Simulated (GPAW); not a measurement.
# Absorption of near-ultraviolet light in an 80 nm KTaO₃ film: ray optics against interference

A designer of an ultraviolet detector or a photoelectrode needs to know how much of the incident light a thin oxide film absorbs. Adding the intensities of successive passes gives a quick estimate, but a smooth film thinner than the wavelength also produces interference. We work out both for cubic KTaO₃ on a transparent substrate, with a photon energy above the computed direct edge.

## From the dielectric function to the absorbed share

With time dependence e^(−iωt), a plane wave in a non-magnetic medium has the complex index

N = n + iκ = √(ε₁ + iε₂).

Squaring and separating the parts gives n² − κ² = ε₁ and 2nκ = ε₂, hence

n = √((|ε| + ε₁)/2), κ = ε₂/(2n).

The field falls as e^(−2πκz/λ) and the intensity as its square, so

α = 4πκ/λ.

Continuity of the tangential fields at a face gives, at normal incidence,

R = |(N₁ − N₂)/(N₁ + N₂)|².

Of the incident light, 1 − R₁ enters the film. One pass transmits τ = e^(−αd), the back face returns R₂, and the front face sends R₁ back inside. If phases are ignored, the passes form a geometric series:

A = (1 − R₁)(1 − τ)(1 + R₂τ)/(1 − R₁R₂τ²).

For an opaque film, τ → 0, this becomes 1 − R₁, as it must.

Adding amplitudes instead, with r₁ and r₂ for the two faces and p for the round trip, gives Airy's formula:

r = (r₁ + r₂p)/(1 + r₁r₂p).

The same formula yields the coating. A lossless quarter-wave layer of index n_c has p = −1, and on a thick medium of index N it leaves

r = (N − n_c²)/(N + n_c²).

For weak absorption this vanishes when n_c = √n, with thickness λ/(4n_c).

## The film in numbers

| quantity | symbol | value | unit | origin |
| --- | --- | --- | --- | --- |
| origin of the cell | cell | measured (diffraction) | – | structure |
| k-point mesh of the calculation | k | 8×8×8 | – | setting of the run |
| Lorentzian broadening of the spectrum | η | 0.1 | eV | setting of the run |
| least direct gap | E_g^dir | 2.802 | eV | computed [1] |
| photon energy | E | 3.426 | eV | chosen condition |
| ε₁ at that energy | ε_1 | 7.163 | – | computed [2] |
| ε₂ at that energy | ε_2 | 1.467 | – | computed [2] |
| film thickness | d | 80 | nm | chosen condition |
| refractive index of the substrate | n_s | 1.45 | – | chosen condition |

[1] Computed: GPAW 26.7.0, DFT, PBE, plane-wave PAW (GPAW data sets), scalar-relativistic, bands on a dense mesh at fixed density.

[2] Computed: GPAW 26.7.0, DFT, PBE, plane-wave PAW (GPAW data sets), scalar-relativistic, linear-response TDDFT, optical limit.

Constants: hc = 1239.8 eV nm.

The starting structures of one or more of the runs came from the Crystallography Open Database. The photon energy lies 0.624 eV above the computed direct gap.

**Optical constants.** The wavelength is

λ = hc/E = 1239.8 eV nm / 3.426 eV = 361.9 nm.

The modulus of ε and the two parts of the index follow:

|ε| = √(7.163² + 1.467²) = 7.312

n = √((7.312 + 7.163)/2) = 2.690

κ = 1.467/(2 × 2.690) = 0.2727

**Absorption depth.** With 10⁷ nm in a centimetre,

α = 4π × 0.2727/361.9 nm × 10⁷ nm/cm = 94700 cm⁻¹.

The depth 1/α is about 110 nm, somewhat more than the film thickness. One pass therefore transmits

τ = exp(−94700 cm⁻¹ × 80×10⁻⁷ cm) = 0.469.

**Reflection at the faces.**

R₁ = (1.690² + 0.2727²)/(3.690² + 0.2727²) = 0.214

R₂ = (1.240² + 0.2727²)/(4.140² + 0.2727²) = 0.0936

**Absorbed share by ray optics.** A single pass gives

A₁ = (1 − 0.214)(1 − 0.469) = 0.417.

All passes together give

A = (1 − 0.214)(1 − 0.469)(1 + 0.0936 × 0.469)/(1 − 0.214 × 0.0936 × 0.469²) = 0.438.

**Coating.**

n_c = √2.690 = 1.64

d_c = 361.9 nm/(4 × 1.64) = 55.2 nm

Because κ is not zero, the cancellation is incomplete. Putting n_c² = n into the coating formula leaves a reflectivity of about (κ/2n)², or 0.003. This applies to the front face alone; light returning from the back of the film still emerges.

**Coherent sum.** The optical thickness in half wavelengths is

2nd/λ = 2 × 2.690 × 80/361.9 = 1.19.

For the amplitudes, multiplying by the conjugate denominators gives

r₁ = (1 − n² − κ² − 2iκ)/((1 + n)² + κ²)

r₂ = (n² + κ² − n_s² + 2iκn_s)/((n + n_s)² + κ²)

p = τ(cos φ + i sin φ), φ = 4πnd/λ.

The phase φ is formed from n, d and λ directly, not from the rounded 1.19. The reflectance and transmittance are then

R = |r|²

T = n_s|(1 + r₁)(1 + r₂)|²|p|/|1 + r₁r₂p|².

In the last row of the table the two columns hold R and T, not the parts of a complex number.

amplitudes for the coherent sum: r = (r₁ + r₂p)/(1 + r₁r₂p), with R = ∣r∣², T = n_s∣t₁t₂∣²∣p∣/∣1 + r₁r₂p∣², t₁ = 1 + r₁, t₂ = 1 + r₂ (from n, κ, d and λ above):

| quantity | real part | imaginary part |
| --- | --- | --- |
| r₁ = (1 − N)/(1 + N) | −0.461 | −0.0398 |
| r₂ = (N − n_s)/(N + n_s) | 0.303 | 0.0459 |
| p = exp(4πiNd/λ) | 0.175 | 0.435 |
| R and T of the film | 0.196 | 0.342 |

The absorbed share is 1 − R − T, which is 0.461 when R and T are not rounded first.

| quantity | by hand | reference | unit | hand value less reference |
| --- | --- | --- | --- | --- |
| absorbed share, all passes | 0.438 | 0.461 (a) | – | −0.023 (−5.0 %) |
| absorbed share, single pass | 0.417 | 0.461 (a) | – | −0.044 (−9.5 %) |
| front-face reflectivity, against the reflectance of the whole film | 0.214 | 0.196 (a) | – | +0.018 (+9.2 %) |

(a) Exact coherent solution for the same film (Airy's formula with the complex index).

## What interference changes

The reference is the exact coherent solution for a smooth, uniform film with the same optical constants. It tests the addition of intensities, not the constants themselves.

The single-pass estimate is low by 0.044. Including the later passes recovers 0.021; the remaining 0.023 is the effect of interference.

Its direction follows from the phases. The amplitudes r₁ and r₂ have nearly opposite signs, so the two reflections cancel best when the optical thickness is a whole number of half wavelengths. At 1.19 they still cancel in part. In the ray picture, light returned by the back face adds about 0.01 to R₁, so the ray reflectance exceeds the coherent one by about 0.03. Most of the light saved from reflection is absorbed, and a little is transmitted.

The modest correction owes something to the chosen thickness. The cross term in |r₁ + r₂p|² has an amplitude 2√(R₁R₂)τ, about 0.1, and only about a third of it acts here because the phase is some 70° from best cancellation. Ray optics becomes appropriate when the optical thickness exceeds the coherence length or varies by more than a quarter wavelength.

## The limiting input

The limiting input is ε₂, through the position of the absorption edge. At fixed n, α is proportional to ε₂. The absorbed share grows more slowly because the film already absorbs much of the entering light: lowering ε₂ by a third lowers A by about a quarter. Mesh sampling and broadening can cause errors of this kind.

The error of the edge is more serious. PBE places the gap of this oxide too low, and the measured edge of KTaO₃, which is indirect, lies above the photon energy used here. A real, pure film at this wavelength would therefore be nearly transparent, and its absorbed share would fall towards zero in proportion to ε₂. The calculation also omits excitons, which sharpen the edge.

The computed absorption depth and absorbed share thus describe the PBE model crystal, not a real film at 361.9 nm. Raising the photon energy by the gap error would be only a rough repair: even with N unchanged, both α and the interference phase grow in proportion to E.

Measured cost of this study's runs, whether or not they are used above (GPAW, PBE, KTaO3, 5 atoms, cutoff 500 eV), all on 1 thread of Arm Neoverse V2, shared host:

| run | k-mesh | local-field cutoff | wall time |
| --- | --- | --- | --- |
| SCF | 6×6×6 | – | 16 s |
| states at fixed density | 8×8×8 | – | 50 s |
| dielectric function | 8×8×8 | 60 eV | 11 s |

Each time is that of one step. Some steps read the files of earlier runs, which need not all be listed here.
